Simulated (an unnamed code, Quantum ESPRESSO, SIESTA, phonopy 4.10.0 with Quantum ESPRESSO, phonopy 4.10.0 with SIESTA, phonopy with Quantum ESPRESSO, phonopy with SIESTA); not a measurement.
**AlN (Fm-3m): converging finite-displacement phonons**

Aim: how the phonons of AlN (Fm-3m) from displaced cells move with one setting.

Method: DFT LDA, plane waves, GBRV ultrasoft pseudopotentials (first level), in Quantum ESPRESSO 7.5.

**1. Starting point**

The structure is cubic, space group Fm-3m (No. 225). Conventional cell: a = 4.069 Å, b = 4.069 Å, c = 4.069 Å, α = 90.00°, β = 90.00°, γ = 90.00°. Nearest to Al lie 6 N at 2.03 Å. Nearest to N lie 6 Al at 2.03 Å. Farther neighbours and most contacts between anions are not listed.

Structure file:

```
CELL_PARAMETERS angstrom
-2.03452 0.00000 2.03452
0.00000 2.03452 2.03452
-2.03452 2.03452 0.00000
ATOMIC_POSITIONS crystal
Al 0.50000 0.50000 0.50000
N 0.00000 0.00000 0.00000
```

**2. A probe with smearing**

A cheap run with smearing and empty bands tells whether the crystal has a gap, which sets the smearing width and the k meshes later on.

This step: DFT LDA, scalar-relativistic, plane waves, PAW; PAW set soft_1 (unnamed code).

The input, input.yaml:

```yaml
crystal:
  lattice:
    - [-2.034518, 0.0, 2.034518]
    - [0.0, 2.034518, 2.034518]
    - [-2.034518, 2.034518, 0.0]
  atoms:
    - { symbol: Al, position: [0.5, 0.5, 0.5] }
    - { symbol: "N", position: [0.0, 0.0, 0.0] }
kpoints:
  mp_grid: { grid: [8, 8, 8] }
hamiltonian:
  xc: lda
  pseudopotentials: { kind: paw, paw: { folder: soft_1 }, xc_functional: pbe }
scf:
  occupations: { method: gaussian, width: 0.1 }
output:
  forces: true
  stress: true
  eigenvalues: true
```

Started as:

```bash
> dft run input.yaml --threads 2 --pin off --max-ram 5120MiB --backend cpu --events-out ev --progress --plain --runs-dir out
```

Numbers of over 12 decimals in the logs are rounded to 6 here.

Output:

```text
Engine: dft, aarch64-unknown-linux-gnu
Pseudopotentials: kind: paw
Pseudopotential: Al, paw, valence charge 3, recommended cutoff 420 eV (normal), soft_1/Al.paw
Pseudopotential: N, paw, valence charge 5, recommended cutoff 420 eV (normal), soft_1/N.paw
Functional definition: SPW92
  exchange = slater_x
  correlation = pw_c
Crystal: 2 atoms, lattice volume = 16.843 Å³
Basis set: ecut = 420 eV, 331 PW (Γ)
Bands: 8, of which v1, the nominal top of the filled ones, is band 4 counted from 1 (3 counted from 0)
Symmetry: 48 space group operations
Space group: Fm-3m (ITA 225), of the structure as read, at distance tolerance 2.6e-5 Å
k-points: 29 of 512
Non-local potential: Al, projectors of the file, l = 0: 2, l = 1: 2, l = 2: 1
Non-local potential: N, projectors of the file, l = 0: 2, l = 1: 2, l = 2: 1
PAW form: soft (Blöchl's): semilocal exchange-correlation on the pseudo side does not see the compensation charge
[...]
E_ewald      = -333.671934
  E_core_change = 0.135761  (= ΣΔE_core)
  E_smearing   = -0.000000  (= −TS)
  E_closure    = 0.000000  (closes the sum)
  Σ components = -889.637091   (vs F -889.637091, Δ=0.00e0)
--- Forces (eV/Å), atoms counted from 1 ---
  atom   1  Al    -0.00000000     0.00000000    -0.00000000
  atom   2  N      0.00000000     0.00000000     0.00000000
  max |Σ_I F_I| component: 2.30e-31 eV/Å
--- Stress (GPa, compression-positive) ---
      -11.086817       0.000000       0.000000
        0.000000     -11.086817      -0.000000
        0.000000       0.000000     -11.086817
  P = ⅓ Tr σ = -11.0868 GPa (-110.868 kbar)
--- Band table (eV; the first three rows and the last of 29) ---
  k-point 0: bands = ["-6.5624", "10.6596", "10.6596", "10.6596", "16.1402", "22.5709", "22.5709", "22.5709"]
  k-point 1: bands = ["-6.2460", "9.1830", "10.4789", "10.4789", "16.9880", "21.4497", "22.9730", "22.9730"]
  k-point 2: bands = ["-5.3442", "6.3814", "10.0864", "10.0864", "17.3670", "21.5168", "22.6570", "22.6570"]
  k-point 28: bands = ["-2.1691", "5.0461", "5.0461", "6.7655", "18.4001", "21.1609", "21.1609", "22.5363"]
[key lines of the parts left out:]
SCF converged after 6 iterations
Free energy (F): -889.637091 eV
Fermi energy:    12.804245 eV
```

It took 0.75 s on 2 threads of Arm Neoverse V2, shared host; peak memory 0.22 GiB; 0.91 s of CPU time.

Worked out from the results:

| Item | Value |
| --- | --- |
| pressure | -11.09 GPa |
| gap on the k-mesh | 4.289 eV |
| volume per atom | 8.421 Å³ |

A gap of 4.3 eV opens on this mesh, so the crystal is taken as an insulator; the start stands at -11 GPa.

**3. The level's own cell, Quantum ESPRESSO LDA**

A level has its own equilibrium cell, which is sought here; levels that aren't relaxed below take the first one's cell. Plane waves with GBRV ultrasoft potentials: the basis doesn't move with the atoms and converges with the cutoff.

This step: DFT LDA, plane waves, GBRV ultrasoft pseudopotentials (Quantum ESPRESSO 7.5).

The input, relax.py:

```python
import os
import numpy as np
from ase.io import read, write
from ase.calculators.espresso import Espresso, EspressoProfile
from ase.constraints import FixSymmetry
from ase.optimize import BFGS
from ase.filters import FrechetCellFilter

def calculator(label):
    return Espresso(profile=EspressoProfile(command='mpirun -n 2 pw.x -nk 2', pseudo_dir=os.path.abspath('pseudo')), directory=label,
                    pseudopotentials={'Al': 'Al.upf', 'N': 'N.upf'}, kpts=(8, 8, 8),
                    input_data=dict(ecutwfc=61.0, ecutrho=366.0, occupations='smearing', smearing='gaussian', degauss=0.002, conv_thr=1e-10,
                                    mixing_beta=0.7, electron_maxstep=200, tprnfor=True, tstress=True))

atoms = read('POSCAR')
atoms.set_constraint(FixSymmetry(atoms, symprec=1e-3))
atoms.calc = calculator('relax')
opt = BFGS(FrechetCellFilter(atoms), trajectory='relax.traj')
if not opt.run(fmax=0.002, steps=80):
    raise RuntimeError('relaxation not converged')
print('cell', atoms.cell.cellpar().round(4), 'volume per atom', round(atoms.get_volume() / len(atoms), 4))
```

The input, POSCAR:

```
Al N 
 1.0000000000000000
    -2.0345179999999998    0.0000000000000000    2.0345179999999998
     0.0000000000000000    2.0345179999999998    2.0345179999999998
    -2.0345179999999998    2.0345179999999998    0.0000000000000000
 Al  N  
   1   1
Direct
  0.5000000000000000  0.5000000000000000  0.5000000000000000
 -0.0000000000000000  0.0000000000000000 -0.0000000000000000
```

Started as:

```bash
> python relax.py
```

Output:

```text
[clock times left out]
Step          Energy          fmax
BFGS:    0     -367.448664        0.514074
BFGS:    1     -367.458268        0.370053
BFGS:    2     -367.468100        0.015441
BFGS:    3     -367.468130        0.000365
cell [ 2.8409  2.8409  2.8409 60.     60.     60.    ] volume per atom 8.1059
```

Relaxation path:

```
step  energy less that of the first step (eV)  volume (Å³)
   1                                   0.0000        16.84
   2                                  -0.0096        16.66
   3                                  -0.0194        16.19
   4                                  -0.0195        16.21
```

```csv
"conventional cell, symmetrised",before,after,change
a (Å),4.069,4.018,-1.3 %
b (Å),4.069,4.018,-1.3 %
c (Å),4.069,4.018,-1.3 %
volume (Å³/atom),8.42,8.11,-3.7 %
```

The relaxed structure:

```
Al N
1.0
    -2.00878    0.00000    2.00878
     0.00000    2.00878    2.00878
    -2.00878    2.00878    0.00000
Al N
1 1
Direct
  0.50000 0.50000 0.50000
  0.00000 0.00000 0.00000
```

Numbers from this step:

* volume per atom: 8.106 Å³

The cutoff is raised for this step, since the stress converges more slowly than the forces and a low one would shrink the cell.

**4. Forces on displaced supercells, Quantum ESPRESSO LDA (own cell)**

Moving one atom of a 2×2×2 supercell by 0.02 Å and reading all forces gives a row of force constants; symmetry keeps the number of cells small. A plane-wave run of another program serves as the yardstick of the series.

The input, forces.py:

```python
import os
import numpy as np
from ase.io import read, write
from ase.calculators.espresso import Espresso, EspressoProfile
from glob import glob

def calculator(label):
    return Espresso(profile=EspressoProfile(command='mpirun -n 2 pw.x -nk 2', pseudo_dir=os.path.abspath('pseudo')), directory=label,
                    pseudopotentials={'Al': 'Al.upf', 'N': 'N.upf'}, kpts=(4, 4, 4),
                    input_data=dict(ecutwfc=45.0, ecutrho=270.0, occupations='smearing', smearing='gaussian', degauss=0.002, conv_thr=1e-10,
                                    mixing_beta=0.7, electron_maxstep=200, tprnfor=True, tstress=False))

forces = []
for name in sorted(glob('POSCAR-*')):
    atoms = read(name, format='vasp')
    atoms.calc = calculator(name.replace('POSCAR', 'disp'))
    forces.append(atoms.get_forces())
    print(name, 'energy', round(atoms.get_potential_energy(), 6), 'eV  largest force', round(float(abs(forces[-1]).max()), 5), 'eV/A', flush=True)
np.save('forces.npy', np.array(forces))
```

The input, POSCAR:

```
Al N 
 1.0000000000000000
    -2.0087847999999990    0.0000000000000000    2.0087847999999990
     0.0000000000000000    2.0087847999999986    2.0087847999999995
    -2.0087847999999990    2.0087847999999986    0.0000000000000000
 Al  N  
   1   1
Direct
  0.4999999999999999  0.5000000000000000  0.5000000000000001
 -0.0000000000000000  0.0000000000000000  0.0000000000000000
```

The input, displace.py:

```python
import phonopy
from phonopy.interface.calculator import read_crystal_structure, write_supercells_with_displacements

cell, info = read_crystal_structure('POSCAR', interface_mode='vasp')
ph = phonopy.Phonopy(cell, supercell_matrix=[2, 2, 2], primitive_matrix='P')
ph.generate_displacements(distance=0.02)
write_supercells_with_displacements('vasp', ph.supercell, ph.supercells_with_displacements)
ph.save('phonopy_disp.yaml')
print(len(ph.supercells_with_displacements), 'displaced supercells of', len(ph.supercell), 'atoms')
```

Started as:

```bash
> python displace.py
> python forces.py
```

Output:

```text
POSCAR-001 energy -2939.687344 eV  largest force 0.25378 eV/A
POSCAR-002 energy -2939.687504 eV  largest force 0.24124 eV/A
```

The largest force components lie between 0.24 and 0.25 eV/Å. The forces are taken at 45 Ry, well under the cutoff of the relaxation, so they carry a larger basis error.

**5. Force constants by phonopy, Quantum ESPRESSO LDA (own cell)**

Forces over shifts give the constants, symmetry fills in the rest, and the drift of the forces is removed so that the acoustic modes vanish at Γ. Only wavevectors that fit the supercell are exact.

The input, phonons.py:

```python
import numpy as np
import phonopy

ph = phonopy.load('phonopy_disp.yaml', produce_fc=False, is_nac=False)
f = np.load('forces.npy')
ph.forces = f - f.mean(axis=1, keepdims=True)
ph.produce_force_constants()
ph.symmetrize_force_constants()
ph.run_mesh([2, 2, 2], is_gamma_center=True)
for q, w, x in zip(ph.mesh.qpoints, ph.mesh.weights, ph.mesh.frequencies):
    print('q', np.round(q, 4), 'weight', w, 'THz', np.round(x, 3))
ph.run_mesh([15, 15, 15], is_gamma_center=True)
ph.run_thermal_properties(temperatures=[100, 300], cutoff_frequency=0.05)
for t, F, S, C in zip(*ph.thermal_properties.thermal_properties):
    print(f'T {t:.0f} K  F {F:.3f} kJ/mol  S {S:.3f} J/K/mol  Cv {C:.3f} J/K/mol')
```

Started as:

```bash
> python phonons.py
```

Output:

```text
q [0. 0. 0.] weight 1 THz [-0.    -0.     0.    14.291 14.291 14.291]
q [-0.5  0.   0. ] weight 4 THz [ 9.299  9.299 13.748 13.748 20.563 22.837]
q [-0.5 -0.5  0. ] weight 3 THz [ 9.97   9.97  14.264 17.375 17.375 21.851]
T 100 K  F 17.377 kJ/mol  S 1.572 J/K/mol  Cv 4.998 J/K/mol
T 300 K  F 15.321 kJ/mol  S 20.724 J/K/mol  Cv 32.256 J/K/mol
```

Numbers from this step:

```
share of modes beyond 3i cm⁻¹ on the dense interpolated mesh       : 0
lowest frequency on the path                                       : 0 cm⁻¹
highest optical zone-centre mode (no LO-TO term)                   : 476.7 cm⁻¹
lowest optical zone-centre mode                                    : 476.7 cm⁻¹
lowest mode on the q mesh (acoustic ones at the zone centre apart) : 310.2 cm⁻¹
```

No LO-TO term; unit eigenvectors of the mass-weighted matrix. The modes at Γ (shares of kinetic energy by element, %):

```
mode  frequency (cm⁻¹)  symmetry  Al %  N %
   1               0.0       T1u    66   34
   2               0.0       T1u    66   34
   3               0.0       T1u    66   34
   4             476.7       T1u    34   66
   5             476.7       T1u    34   66
   6             476.7       T1u    34   66
```

Displacements in mode 4 (476.7 cm⁻¹), the largest set to 1:
```
Al1  0.00 -0.52  0.00
N2   0.00  1.00  0.00
```

Frequencies (cm⁻¹) at each irreducible wavevector; negative means imaginary. Frequencies by wavevector:

| q (fractions) | star | mode 1 | mode 2 | mode 3 | mode 4 | mode 5 | mode 6 |
| --- | --- | --- | --- | --- | --- | --- | --- |
| 0 0 0 | 1 | 0 | 0 | 0 | 476.7 | 476.7 | 476.7 |
| -0.5 0 0 | 4 | 310.2 | 310.2 | 458.6 | 458.6 | 685.9 | 761.8 |
| -0.5 -0.5 0 | 3 | 332.6 | 332.6 | 475.8 | 579.6 | 579.6 | 728.9 |

Phonopy, no LO-TO term. Phonon branches along the path, in cm⁻¹:

```csv
point,branch 1,branch 2,branch 3,branch 4,branch 5,branch 6
Γ,0,0,0,477,477,477
halfway,288,288,406,532,532,597
X,333,333,476,580,580,729
halfway,327,379,476,568,599,718
U,312,471,473,536,641,688
jump to K,312,471,473,536,641,688
halfway,203,341,451,504,551,644
Γ,0,0,0,477,477,477
halfway,209,209,473,473,480,639
L,310,310,459,459,686,762
halfway,314,384,500,558,610,722
W,395,446,446,565,657,657
halfway,364,378,474,573,603,708
X,333,333,476,580,580,729
```

The phonon branches as a text plot (rows in cm⁻¹):

```
    746 |                                       ******
    714 |          ******                     **      *      ****
    682 |         *      ******              *   ***   ***  *
    651 |        *        ***  **           *   *   *    ***
    619 |       *       **   *   *             *     ****   **
    587 |      *   *****      **  *        *  *               ***
    555 |     * ***     **  *****  *      *           ********
    524 |   ****          **     ** *    *   *       * **
    492 |*****              *   *  ******   *       ***  *
    460 |        **********************  ************     *******
    428 |       *            **                        *** **
    397 |      *        *      *           *          *   ****
    365 |     *        *          *                  *   *   **
    333 |        ********       *         *        **  **      **
    302 |    * **        ****    * *            *******
    270 |     *              **          *    **
    238 |   *                  *  *          *
    206 |    *                  *   *       *
    175 |  **                    * *    *  *
    143 |                         *       *
    111 |  *                       ****  *
     79 | *                         *   *
     48 | *                          **
     16 |*                             *
         Γ           X  U|K            Γ         L        W     X
```

The phonon density of states has structure finer than the step of the table below, so its rows give means over 25 cm⁻¹, whole bins alone (the curve runs from -10 to 793 cm⁻¹). Peaks (cm⁻¹: height): Al 308.3: 0.0170, 480.1: 0.0100, 545.8: 0.00804, 601.4: 0.00501; N 470.0: 0.0134, 545.8: 0.0134, 601.4: 0.00811, 697.4: 0.0148.

Phonopy on the run's constants, 21x21x21 mesh, Gaussian sigma 5.7 cm-1. Phonon density of states against wavenumber; means over each step; values in 1/cm⁻¹/cell:

```
wavenumber (cm⁻¹)       Al        N
               25   1.1e-5   4.4e-6
               50   7.5e-5   3.7e-5
               75   1.5e-4   7.4e-5
              100   3.3e-4   1.6e-4
              125   4.6e-4   2.0e-4
              150   7.4e-4   3.0e-4
              175  0.00116   4.2e-4
              200  0.00164   5.0e-4
              225  0.00260   6.6e-4
              250  0.00383   7.2e-4
              275  0.00640   8.2e-4
              300   0.0129  0.00102
              325   0.0147  0.00121
              350  0.00900   7.6e-4
              375  0.00707   6.2e-4
              400  0.00582   4.2e-4
              425  0.00565   4.2e-4
              450  0.00453  0.00472
              475  0.00816   0.0129
              500  0.00684   0.0125
              525  0.00531   0.0110
              550  0.00719   0.0127
              575  0.00425  0.00842
              600  0.00424  0.00733
              625  0.00322  0.00659
              650  0.00208  0.00472
              675  0.00115  0.00889
              700   3.2e-4   0.0133
              725   1.5e-4  0.00620
              750   4.3e-5  0.00225
              775   1.2e-7   1.1e-4
```

The lowest mode on the 2×2×2 mesh, acoustic ones at Γ apart, lies at 310 cm⁻¹.

**6. Displaced cells, basis TZP**

Each added shell lets the density follow the moving atom better, at a higher cost. Strictly confined atomic orbitals (TZP) keep the basis small; forces then carry an error of the basis and a ripple from the real-space grid.

This step: DFT LDA, numerical atomic orbitals (TZP), PseudoDojo norm-conserving pseudopotentials converted to PSML (SIESTA 5.4.2).

The input, forces.py:

```python
import os
import numpy as np
from ase.io import read, write
from ase.units import Rydberg
from ase.calculators.siesta import Siesta
from ase.calculators.siesta.parameters import Species
from glob import glob

def calculator(label):
    return Siesta(label='siesta', directory=label, command='mpirun -n 2 siesta < PREFIX.fdf > PREFIX.out', xc='PW92', basis_set='TZP',
                  energy_shift=0.005 * Rydberg, mesh_cutoff=800 * Rydberg, spin='non-polarized', pseudo_path=os.path.abspath('pseudo'), symlink_pseudos=True,
                  species=[Species(symbol=e, basis_set='TZP', pseudopotential=e + '.psml') for e in ['Al', 'N']],
                  fdf_arguments={'kgrid.MonkhorstPack': ['4 0 0 0.0', '0 4 0 0.0', '0 0 4 0.0'], 'SCF.DM.Tolerance': 1e-6, 'MaxSCFIterations': 200, 'SCF.MustConverge': True,
                                 'ElectronicTemperature': '0.01 eV', 'SCF.Mixer.Weight': 0.2, 'SCF.Mixer.History': 8, 'Diag.ParallelOverK': True,
                                 'Grid.CellSampling': ['0.5 0.5 0.0', '0.5 0.0 0.5', '0.0 0.5 0.5']})

forces = []
for name in sorted(glob('POSCAR-*')):
    atoms = read(name, format='vasp')
    atoms.calc = calculator(name.replace('POSCAR', 'disp'))
    forces.append(atoms.get_forces())
    print(name, 'energy', round(atoms.get_potential_energy(), 6), 'eV  largest force', round(float(abs(forces[-1]).max()), 5), 'eV/A', flush=True)
np.save('forces.npy', np.array(forces))
```

POSCAR is that of step 4.

displace.py is that of step 4.

Started as:

```bash
> python displace.py
> python forces.py
```

Output:

```text

```

The run was cut off at its time limit.

The time allotted to this level ran out, so this level gives no phonons.

**7. Displaced cells, basis SZ**

Strictly confined atomic orbitals (SZ) keep the basis small; forces then carry an error of the basis and a ripple from the real-space grid.

This step: DFT LDA, numerical atomic orbitals (SZ), PseudoDojo norm-conserving pseudopotentials converted to PSML (SIESTA 5.4.2).

Changes to forces.py since step 6:

```diff
@@ -9,5 +9,5 @@
 def calculator(label):
-    return Siesta(label='siesta', directory=label, command='mpirun -n 2 siesta < PREFIX.fdf > PREFIX.out', xc='PW92', basis_set='TZP',
+    return Siesta(label='siesta', directory=label, command='mpirun -n 2 siesta < PREFIX.fdf > PREFIX.out', xc='PW92', basis_set='SZ',
                   energy_shift=0.005 * Rydberg, mesh_cutoff=800 * Rydberg, spin='non-polarized', pseudo_path=os.path.abspath('pseudo'), symlink_pseudos=True,
-                  species=[Species(symbol=e, basis_set='TZP', pseudopotential=e + '.psml') for e in ['Al', 'N']],
+                  species=[Species(symbol=e, basis_set='SZ', pseudopotential=e + '.psml') for e in ['Al', 'N']],
                   fdf_arguments={'kgrid.MonkhorstPack': ['4 0 0 0.0', '0 4 0 0.0', '0 0 4 0.0'], 'SCF.DM.Tolerance': 1e-6, 'MaxSCFIterations': 200, 'SCF.MustConverge': True,
```

POSCAR is that of step 6.

displace.py is that of step 6.

Started as:

```bash
> python displace.py
> python forces.py
```

Output:

```text
POSCAR-001 energy -2773.305858 eV  largest force 0.36373 eV/A
POSCAR-002 energy -2773.307182 eV  largest force 0.26977 eV/A
```

The largest force components lie between 0.27 and 0.36 eV/Å.

**8. Force constants by phonopy, basis SZ**

phonons.py is that of step 5.

Started as:

```bash
> python phonons.py
```

Output:

```text
q [0. 0. 0.] weight 1 THz [-0.    -0.     0.    15.755 15.755 15.755]
q [-0.5  0.   0. ] weight 4 THz [11.451 11.451 14.679 14.679 23.313 23.809]
q [-0.5 -0.5  0. ] weight 3 THz [11.273 11.273 18.953 19.124 19.124 22.995]
T 100 K  F 19.436 kJ/mol  S 0.955 J/K/mol  Cv 3.246 J/K/mol
T 300 K  F 17.874 kJ/mol  S 16.783 J/K/mol  Cv 29.302 J/K/mol
```

The highest mode goes from 762 cm⁻¹ in the first run to 795 cm⁻¹ in the same cell.

(Continued in part 2 of 3.)

[Host names and launcher messages were left out of these logs when they were recorded.]

[Logs are printed without paths, hosts, clocks, repeated set-up lines and the standing remarks that a program may print on its own settings, such as how far it seeks lower states.]

[Hosts, paths, dates, database ids (printed as entryN), source tags and the programs' standing remarks are cut or masked in the printed files.]
